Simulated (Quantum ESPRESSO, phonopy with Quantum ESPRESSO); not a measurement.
# CaSe (Fm-3m): phonons against volume, part 7 of 8

Aim: how the vibrations of CaSe shift with volume, and the expansion that follows.

Experimental results on record:
- heat capacity C_P per formula unit 48.1 J/mol/K near room temperature (given in “High-Throughput Prediction of Finite-Temperature Properties using the Quasi-Harmonic Approximation”, 2016, arXiv:1603.06924)

Quantum ESPRESSO 7.5; DFT PBE, scalar-relativistic, plane waves, GBRV ultrasoft pseudopotentials.

So far. Step 13 (Self-consistent run, V/V0 0.985): The run ends at a pressure of 0.75 GPa. Step 14 (Born charges and dielectric tensor): The Born charges sum to zero within 0.0056 e; the rest is removed before use. Acoustic frequencies in this log differ from zero by the error of the sum rule, which ph.x does not impose.

The database entry behind the starting cell differs from later determinations by our own check (0.1 to 0.3 % short, probably kX units), so it need not match the best structure at ambient conditions.

### 16. Lattice dynamics at this volume, V/V0 0.985

This step: DFT PBE, scalar-relativistic, plane waves, GBRV ultrasoft pseudopotentials (phonopy with Quantum ESPRESSO 4.10.0 / 7.5).

The job ended after 2.5 min (4 threads of Arm Neoverse V2, shared host; 9.6 min of CPU time).

Phonopy, LO-TO term from ph.x's tensors. The phonon branches at the labelled points (cm⁻¹):

| point | branch 1 | branch 2 | branch 3 | branch 4 | branch 5 | branch 6 |
| --- | --- | --- | --- | --- | --- | --- |
| Γ | 0 | 0 | 0 | 175 | 175 | 257 |
| halfway | 67 | 67 | 130 | 184 | 184 | 213 |
| X | 81 | 81 | 121 | 181 | 181 | 192 |
| halfway | 84 | 95 | 119 | 178 | 185 | 192 |
| U | 93 | 114 | 122 | 168 | 194 | 195 |
| jump to K | 93 | 114 | 122 | 168 | 194 | 195 |
| halfway | 77 | 99 | 125 | 147 | 189 | 239 |
| Γ | 0 | 0 | 0 | 175 | 175 | 257 |
| halfway | 77 | 77 | 110 | 166 | 166 | 254 |
| L | 118 | 118 | 150 | 150 | 156 | 251 |
| halfway | 108 | 110 | 139 | 160 | 177 | 225 |
| W | 105 | 105 | 124 | 170 | 192 | 192 |
| halfway | 90 | 103 | 117 | 177 | 185 | 193 |
| X | 81 | 81 | 121 | 181 | 181 | 192 |

The phonon branches as a text plot (rows in cm⁻¹):

```
    251 |**                      *******************
    241 |  **                   *                   *
    230 |    *                **                     **
    219 |                   **
    208 |     **           *                           *
    198 |       **     *********                        ** ****
    187 |    *************      ***                    **********
    176 |****      *******         ********           *     *****
    166 |                 *        **      ****     ** *****
    155 |                  *     **            ********
    144 |       ***         *****              *  ****
    134 |     **           *                 **       ***
    123 |          ****** *     *                        **** ***
    112 |                *******            *   ********   ***
    102 |    *          *  ***  ***            *       *******
     91 |              ****   **           * **              ***
     80 |         ******        ***         *                  **
     69 |  ** ****                 **
     59 |    *                   **      ***
     48 |                          **
     37 | ***                        *   **
     27 |                            *  *
     16 | *                             *
      5 |*                            **
         Γ           X  U|K            Γ         L        W     X
```

No mode is imaginary beyond numerical noise along the path. The highest zone-centre mode (no LO–TO term) moved by +3.5 % for a volume change of -1.5 %.

The time given is that of the 2 pw.x runs on displaced cells behind this step.

### 17. Ground state at this cell, V/V0 1.03

A tight ground state at this cell gives the energy of this member; its pressure is the stress at this cutoff, which can carry an offset from the finite basis.

This step: DFT PBE, scalar-relativistic, plane waves, GBRV ultrasoft pseudopotentials (Quantum ESPRESSO 7.5).

System of this step: CaSe. The structure is cubic, space group Fm-3m (No. 225). The conventional cell has a = 6.016 Å, b = 6.016 Å, c = 6.016 Å, α = 90.00°, β = 90.00°, γ = 90.00°. Ca has 6 Se at 3.01 Å nearest. Nearest to Se lie 6 Ca at 3.01 Å. Farther neighbours and most contacts between anions are not listed.

Input file scf.in:

```
 &control
    calculation='scf',
    prefix='x',
    outdir='./tmp',
    pseudo_dir='./pseudo',
    tprnfor=.true.,
    tstress=.true.,
 /
 &system
    ibrav=0,
    nat=2,
    ntyp=2,
    ecutwfc=40.0,
    ecutrho=240.0,
    occupations='fixed',
    nbnd=10,
 /
 &electrons
    conv_thr=1.0d-12,
    mixing_beta=0.7,
    electron_maxstep=100,
 /
ATOMIC_SPECIES
 Ca     40.0780  Ca.upf
 Se     78.9710  Se.upf
CELL_PARAMETERS angstrom
     0.000000000    3.008099056    3.008099056
     3.008099056    0.000000000    3.008099056
     3.008099056    3.008099056    0.000000000
ATOMIC_POSITIONS crystal
 Ca     0.000000000   0.000000000   0.000000000
 Se     0.500000000   0.500000000   0.500000000
K_POINTS automatic
 8 8 8 0 0 0
```

Run with:

```bash
> OMP_NUM_THREADS=1 mpirun -n 4 pw.x -nk 4 -in scf.in > scf.out
```

The log of the run:

```text
[banner, memory and clock lines left out]
Program PWSCF v.7.5

     Message from routine setup:
     using ibrav=0 with symmetry is DISCOURAGED, use correct ibrav instead

     G-vector sticks info

     bravais-lattice index     =            0
     lattice parameter (alat)  =       8.0391  a.u.
     unit-cell volume          =     367.3694 (a.u.)^3
     number of atoms/cell      =            2
     number of atomic types    =            2
     number of electrons       =        16.00
[...]
atom    2 type  2   force =    -0.00000000    0.00000000   -0.00000000

     Total force =     0.000000     Total SCF correction =     0.000000

     Computing stress (Cartesian axis) and pressure

          total   stress  (Ry/bohr**3)                   (kbar)     P=      -13.33
  -0.00009060   0.00000000   0.00000000          -13.33        0.00        0.00
   0.00000000  -0.00009060   0.00000000            0.00      -13.33        0.00
   0.00000000   0.00000000  -0.00009060            0.00        0.00      -13.33

     XML data file, charge density, pseudopotentials, collected wavefunctions
[key lines of the parts left out:]
!    total energy              =    -118.82532572 Ry
convergence has been achieved in  11 iterations
```

The job ended after 5.2 s (4 MPI ranks; 21 s of CPU time).

The run ends at a pressure of -1.33 GPa.

### 18. Born charges and dielectric tensor

In a polar crystal the Born charges and ε∞ give the long-range dipole term that a finite supercell misses. They are those of this k-mesh and were not tested on a denser one; where the gap is small they converge slowly, and the LO modes with them.

Input file ph.in:

```
phonons
 &inputph
    prefix='x',
    outdir='./tmp',
    fildyn='x.dyn',
    tr2_ph=1.0d-18,
    epsil=.true.,
 /
0.000000000 0.000000000 0.000000000
```

scf.in is that of step 17.

Run with:

```bash
> OMP_NUM_THREADS=1 mpirun -n 4 ph.x -nk 4 -in ph.in > ph.out
```

The log of the run:

```text
[banner, memory and clock lines left out]
Program PHONON v.7.5

     ./tmp/x.save/

     IMPORTANT: XC functional enforced from input :
     Exchange-correlation= PBE
                           (   1   4   3   4   0   0   0)
     Any further DFT definition will be discarded
     Please, verify this is what you really want

     G-vector sticks info

     Reading collected, re-writing distributed wavefunctions in ./tmp/

     Number and degeneracy of irreps per q-point
       N         xq(1)         xq(2)         xq(3)   N irreps
[...]
freq (    1) =      -0.106004 [THz] =      -3.535923 [cm-1]
     freq (    2) =      -0.106004 [THz] =      -3.535923 [cm-1]
     freq (    3) =      -0.106004 [THz] =      -3.535923 [cm-1]
     freq (    4) =       4.731114 [THz] =     157.812981 [cm-1]
     freq (    5) =       4.731114 [THz] =     157.812981 [cm-1]
     freq (    6) =       4.731114 [THz] =     157.812981 [cm-1]
 **************************************************************************

     Mode symmetry, O_h (m-3m)  point group:

     freq (   1-   3) =         -3.5  [cm-1]   --> T_1u G_15  G_4- I
     freq (   4-   6) =        157.8  [cm-1]   --> T_1u G_15  G_4- I
```

The job ended after 79 s (4 MPI ranks).

ε∞:

```
5.60 0.00 0.00
0.00 5.60 0.00
0.00 0.00 5.60
```

The Born charges sum to zero within 0.0052 e; the rest is removed before use. Acoustic frequencies in this log differ from zero by the error of the sum rule, which ph.x does not impose.

### 19. A displaced supercell

One atom (for the harmonic constants) or a pair of atoms (for the cubic ones) is moved by a few hundredths of an ångström; the forces on all atoms give a column of force constants. The threshold is tight because the forces are small.

System of this step: CaSe. Symmetry: Imm2, No. 44, orthorhombic system. Conventional cell: a = 8.508 Å, b = 12.032 Å, c = 8.508 Å, α = 90.00°, β = 90.00°, γ = 90.00°. Ca has 6 Se at 2.99 to 3.02 Å nearest. Ca has 6 Se at 3.01 Å nearest. Nearest to Ca lie 6 Se at 3.01 Å. Nearest to Se lie 6 Ca at 3.01 Å. Farther neighbours and most contacts between anions are not listed.

Input file disp-00001.in:

```
 &control
    calculation='scf',
    prefix='x',
    outdir='./tmp',
    pseudo_dir='./pseudo',
    tprnfor=.true.,
    disk_io='none',
 /
 &system
    ibrav=0,
    nat=16,
    ntyp=2,
    ecutwfc=40.0,
    ecutrho=240.0,
    occupations='fixed',
    nbnd=66,
 /
 &electrons
    conv_thr=1.0d-11,
    mixing_beta=0.7,
    electron_maxstep=100,
 /
ATOMIC_SPECIES
 Ca     40.0780  Ca.upf
 Se     78.9710  Se.upf
CELL_PARAMETERS angstrom
     0.000000000    6.016198113    6.016198113
     6.016198113    0.000000000    6.016198113
     6.016198113    6.016198113    0.000000000
ATOMIC_POSITIONS crystal
 Ca     0.002350677   0.000000000   0.000000000
 Ca     0.500000000   0.000000000   0.000000000
 Ca     0.000000000   0.500000000   0.000000000
 Ca     0.500000000   0.500000000   0.000000000
 Ca     0.000000000   0.000000000   0.500000000
 Ca     0.500000000   0.000000000   0.500000000
 Ca     0.000000000   0.500000000   0.500000000
 Ca     0.500000000   0.500000000   0.500000000
 Se     0.250000000   0.250000000   0.250000000
 Se     0.750000000   0.250000000   0.250000000
 Se     0.250000000   0.750000000   0.250000000
 Se     0.750000000   0.750000000   0.250000000
 Se     0.250000000   0.250000000   0.750000000
 Se     0.750000000   0.250000000   0.750000000
 Se     0.250000000   0.750000000   0.750000000
 Se     0.750000000   0.750000000   0.750000000
K_POINTS automatic
 3 3 3 0 0 0
```

Run with:

```bash
> OMP_NUM_THREADS=1 mpirun -n 2 pw.x -nk 2 -in disp-00001.in > disp-00001.out
```

The log of the run:

```text
[banner, memory and clock lines left out]
Program PWSCF v.7.5

     Message from routine setup:
     using ibrav=0 with symmetry is DISCOURAGED, use correct ibrav instead

     G-vector sticks info

     bravais-lattice index     =            0
     lattice parameter (alat)  =      16.0781  a.u.
     unit-cell volume          =    2938.9553 (a.u.)^3
     number of atoms/cell      =           16
     number of atomic types    =            2
     number of electrons       =       128.00
[...]
atom    1 type  1   force =     0.00000000   -0.00212087   -0.00212087
     atom    2 type  1   force =     0.00000000    0.00062188    0.00062188
     atom    3 type  1   force =     0.00052560   -0.00001364    0.00009596
[...]
atom   15 type  2   force =     0.00000356    0.00007999    0.00007999
     atom   16 type  2   force =    -0.00000002    0.00000125    0.00000125

     Total force =     0.003568     Total SCF correction =     0.000003
     Message from routine punch:
     Nothing written, as per user request (disk_io='none')
[key lines of the parts left out:]
!    total energy              =    -950.60211883 Ry
convergence has been achieved in  13 iterations
```

The job ended after 3.3 min (2 MPI ranks; 6.6 min of CPU time).

### 20. Lattice dynamics at this volume, V/V0 1.03

This step: DFT PBE, scalar-relativistic, plane waves, GBRV ultrasoft pseudopotentials (phonopy with Quantum ESPRESSO 4.10.0 / 7.5).

It took 3.3 min on 4 threads; 13 min of CPU time.

No mode is imaginary beyond numerical noise along the path. The highest zone-centre mode (no LO–TO term) moved by -6.8 % for a volume change of +3.0 %.

The time given is that of the 2 pw.x runs on displaced cells behind this step.

### 21. Self-consistent run, V/V0 0.97

A tight ground state at this cell gives the energy of this member; its pressure is the stress at this cutoff, which can carry an offset from the finite basis.

This step: DFT PBE, scalar-relativistic, plane waves, GBRV ultrasoft pseudopotentials (Quantum ESPRESSO 7.5).

System of this step: CaSe. Symmetry: Fm-3m, No. 225, cubic system. Conventional cell: a = 5.897 Å, b = 5.897 Å, c = 5.897 Å, α = 90.00°, β = 90.00°, γ = 90.00°. Nearest to Ca lie 6 Se at 2.95 Å. Se has 6 Ca at 2.95 Å nearest. Farther neighbours and most contacts between anions are not listed.

scf.in: that of step 18 with these lines changed.

```diff
@@ -26,5 +26,5 @@
 CELL_PARAMETERS angstrom
-     0.000000000    3.008099056    3.008099056
-     3.008099056    0.000000000    3.008099056
-     3.008099056    3.008099056    0.000000000
+     0.000000000    2.948517004    2.948517004
+     2.948517004    0.000000000    2.948517004
+     2.948517004    2.948517004    0.000000000
 ATOMIC_POSITIONS crystal
```

Run with:

```bash
> OMP_NUM_THREADS=1 mpirun -n 4 pw.x -nk 4 -in scf.in > scf.out
```

The log of the run:

```text
[banner, memory and clock lines left out]
Program PWSCF v.7.5

     Message from routine setup:
     using ibrav=0 with symmetry is DISCOURAGED, use correct ibrav instead

     G-vector sticks info

     bravais-lattice index     =            0
     lattice parameter (alat)  =       7.8798  a.u.
     unit-cell volume          =     345.9693 (a.u.)^3
     number of atoms/cell      =            2
     number of atomic types    =            2
     number of electrons       =        16.00
[...]
atom    2 type  2   force =     0.00000000    0.00000000    0.00000000

     Total force =     0.000000     Total SCF correction =     0.000000

     Computing stress (Cartesian axis) and pressure

          total   stress  (Ry/bohr**3)                   (kbar)     P=       15.57
   0.00010584   0.00000000   0.00000000           15.57        0.00        0.00
   0.00000000   0.00010584   0.00000000            0.00       15.57        0.00
   0.00000000   0.00000000   0.00010584            0.00        0.00       15.57

     XML data file, charge density, pseudopotentials, collected wavefunctions
[key lines of the parts left out:]
!    total energy              =    -118.82523636 Ry
convergence has been achieved in  12 iterations
```

It took 3.9 s on 4 MPI ranks; 15 s of CPU time.

The run ends at a pressure of 1.56 GPa.

### 22. Zone-centre response

In a polar crystal the Born charges and ε∞ give the long-range dipole term that a finite supercell misses. They are those of this k-mesh and were not tested on a denser one; where the gap is small they converge slowly, and the LO modes with them.

ph.in is that of step 18.

scf.in is that of step 21.

Run with:

```bash
> OMP_NUM_THREADS=1 mpirun -n 4 ph.x -nk 4 -in ph.in > ph.out
```

The log of the run:

```text
[banner, memory and clock lines left out]
Program PHONON v.7.5

     ./tmp/x.save/

     IMPORTANT: XC functional enforced from input :
     Exchange-correlation= PBE
                           (   1   4   3   4   0   0   0)
     Any further DFT definition will be discarded
     Please, verify this is what you really want

     G-vector sticks info

     Reading collected, re-writing distributed wavefunctions in ./tmp/

     Number and degeneracy of irreps per q-point
       N         xq(1)         xq(2)         xq(3)   N irreps
[...]
freq (    1) =      -0.095584 [THz] =      -3.188353 [cm-1]
     freq (    2) =      -0.095584 [THz] =      -3.188353 [cm-1]
     freq (    3) =      -0.095584 [THz] =      -3.188353 [cm-1]
     freq (    4) =       5.431950 [THz] =     181.190336 [cm-1]
     freq (    5) =       5.431950 [THz] =     181.190336 [cm-1]
     freq (    6) =       5.431950 [THz] =     181.190336 [cm-1]
 **************************************************************************

     Mode symmetry, O_h (m-3m)  point group:

     freq (   1-   3) =         -3.2  [cm-1]   --> T_1u G_15  G_4- I
     freq (   4-   6) =        181.2  [cm-1]   --> T_1u G_15  G_4- I
```

Elapsed: 50 s, on 4 MPI ranks; 3.3 min of CPU time.

ε∞:

```
5.73 0.00 0.00
0.00 5.73 0.00
0.00 0.00 5.73
```

The Born charges sum to zero within 0.0057 e; the rest is removed before use. Acoustic frequencies in this log differ from zero by the error of the sum rule, which ph.x does not impose.

### 23. Forces on a displaced cell

One atom (for the harmonic constants) or a pair of atoms (for the cubic ones) is moved by a few hundredths of an ångström; the forces on all atoms give a column of force constants. The threshold is tight because the forces are small.

System of this step: CaSe. It takes space group Imm2 (No. 44, orthorhombic). The conventional cell has a = 8.340 Å, b = 11.794 Å, c = 8.340 Å, α = 90.00°, β = 90.00°, γ = 90.00°. Ca has 6 Se at 2.93 to 2.96 Å nearest. Nearest to Ca lie 6 Se at 2.95 Å. Ca has 6 Se at 2.95 Å nearest. Nearest to Se lie 6 Ca at 2.95 Å. Farther neighbours and most contacts between anions are not listed.

disp-00001.in: that of step 19 with these lines changed.

```diff
@@ -26,7 +26,7 @@
 CELL_PARAMETERS angstrom
-     0.000000000    6.016198113    6.016198113
-     6.016198113    0.000000000    6.016198113
-     6.016198113    6.016198113    0.000000000
+     0.000000000    5.897034007    5.897034007
+     5.897034007    0.000000000    5.897034007
+     5.897034007    5.897034007    0.000000000
 ATOMIC_POSITIONS crystal
- Ca     0.002350677   0.000000000   0.000000000
+ Ca     0.002398178   0.000000000   0.000000000
  Ca     0.500000000   0.000000000   0.000000000
```

Run with:

```bash
> OMP_NUM_THREADS=1 mpirun -n 2 pw.x -nk 2 -in disp-00001.in > disp-00001.out
```

The log of the run:

```text
[banner, memory and clock lines left out]
Program PWSCF v.7.5

     Message from routine setup:
     using ibrav=0 with symmetry is DISCOURAGED, use correct ibrav instead

     G-vector sticks info

     bravais-lattice index     =            0
     lattice parameter (alat)  =      15.7597  a.u.
     unit-cell volume          =    2767.7540 (a.u.)^3
     number of atoms/cell      =           16
     number of atomic types    =            2
     number of electrons       =       128.00
[...]
atom    1 type  1   force =    -0.00000000   -0.00261985   -0.00261985
     atom    2 type  1   force =     0.00000000    0.00067097    0.00067097
     atom    3 type  1   force =     0.00055538   -0.00001566    0.00011516
[...]
atom   15 type  2   force =     0.00000501    0.00006522    0.00006522
     atom   16 type  2   force =     0.00000022    0.00000348    0.00000348

     Total force =     0.004351     Total SCF correction =     0.000008
     Message from routine punch:
     Nothing written, as per user request (disk_io='none')
[key lines of the parts left out:]
!    total energy              =    -950.60130296 Ry
convergence has been achieved in  12 iterations
```

Run time: 2.6 min. Hardware: 2 MPI ranks.

### 24. Lattice dynamics at this volume, V/V0 0.97

This step: DFT PBE, scalar-relativistic, plane waves, GBRV ultrasoft pseudopotentials (phonopy with Quantum ESPRESSO 4.10.0 / 7.5).

The job ended after 2.6 min (4 threads).

No mode is imaginary beyond numerical noise along the path. The highest zone-centre mode (no LO–TO term) moved by +7.0 % for a volume change of -3.0 %.

The time given is that of the 2 pw.x runs on displaced cells behind this step.

### 25. Ground state at this cell, V/V0 1.05

A tight ground state at this cell gives the energy of this member; its pressure is the stress at this cutoff, which can carry an offset from the finite basis.

This step: DFT PBE, scalar-relativistic, plane waves, GBRV ultrasoft pseudopotentials (Quantum ESPRESSO 7.5).

System of this step: CaSe. The structure is cubic, space group Fm-3m (No. 225). Conventional cell: a = 6.055 Å, b = 6.055 Å, c = 6.055 Å, α = 90.00°, β = 90.00°, γ = 90.00°. Nearest to Ca lie 6 Se at 3.03 Å. Nearest to Se lie 6 Ca at 3.03 Å. Farther neighbours and most contacts between anions are not listed.

scf.in: that of step 22 with these lines changed.

```diff
@@ -26,5 +26,5 @@
 CELL_PARAMETERS angstrom
-     0.000000000    2.948517004    2.948517004
-     2.948517004    0.000000000    2.948517004
-     2.948517004    2.948517004    0.000000000
+     0.000000000    3.027444277    3.027444277
+     3.027444277    0.000000000    3.027444277
+     3.027444277    3.027444277    0.000000000
 ATOMIC_POSITIONS crystal
```

Run with:

```bash
> OMP_NUM_THREADS=1 mpirun -n 4 pw.x -nk 4 -in scf.in > scf.out
```

The log of the run:

```text
[banner, memory and clock lines left out]
Program PWSCF v.7.5

     Message from routine setup:
     using ibrav=0 with symmetry is DISCOURAGED, use correct ibrav instead

     G-vector sticks info

     bravais-lattice index     =            0
     lattice parameter (alat)  =       8.0908  a.u.
     unit-cell volume          =     374.5028 (a.u.)^3
     number of atoms/cell      =            2
     number of atomic types    =            2
     number of electrons       =        16.00
[...]
atom    2 type  2   force =    -0.00000000    0.00000000    0.00000000

     Total force =     0.000000     Total SCF correction =     0.000000

     Computing stress (Cartesian axis) and pressure

          total   stress  (Ry/bohr**3)                   (kbar)     P=      -21.15
  -0.00014380   0.00000000  -0.00000000          -21.15        0.00       -0.00
   0.00000000  -0.00014380  -0.00000000            0.00      -21.15       -0.00
  -0.00000000  -0.00000000  -0.00014380           -0.00       -0.00      -21.15

     XML data file, charge density, pseudopotentials, collected wavefunctions
[key lines of the parts left out:]
!    total energy              =    -118.82449744 Ry
convergence has been achieved in  12 iterations
```

Run time: 5.7 s. Hardware: 4 MPI ranks; 22 s of CPU time.

The run ends at a pressure of -2.11 GPa.

(Part 7 of 8 ends here.)

[Logs are printed without paths, hosts, clocks, repeated set-up lines and the standing remarks that a program may print on its own settings, such as how far it seeks lower states.]

[Hosts, paths, dates, database ids (printed as entryN), source tags and the programs' standing remarks are cut or masked in the printed files.]

[A step with changed settings may run another functional than the one named; its input shows which.]

[Of the runs on displaced cells, only some may be shown.]
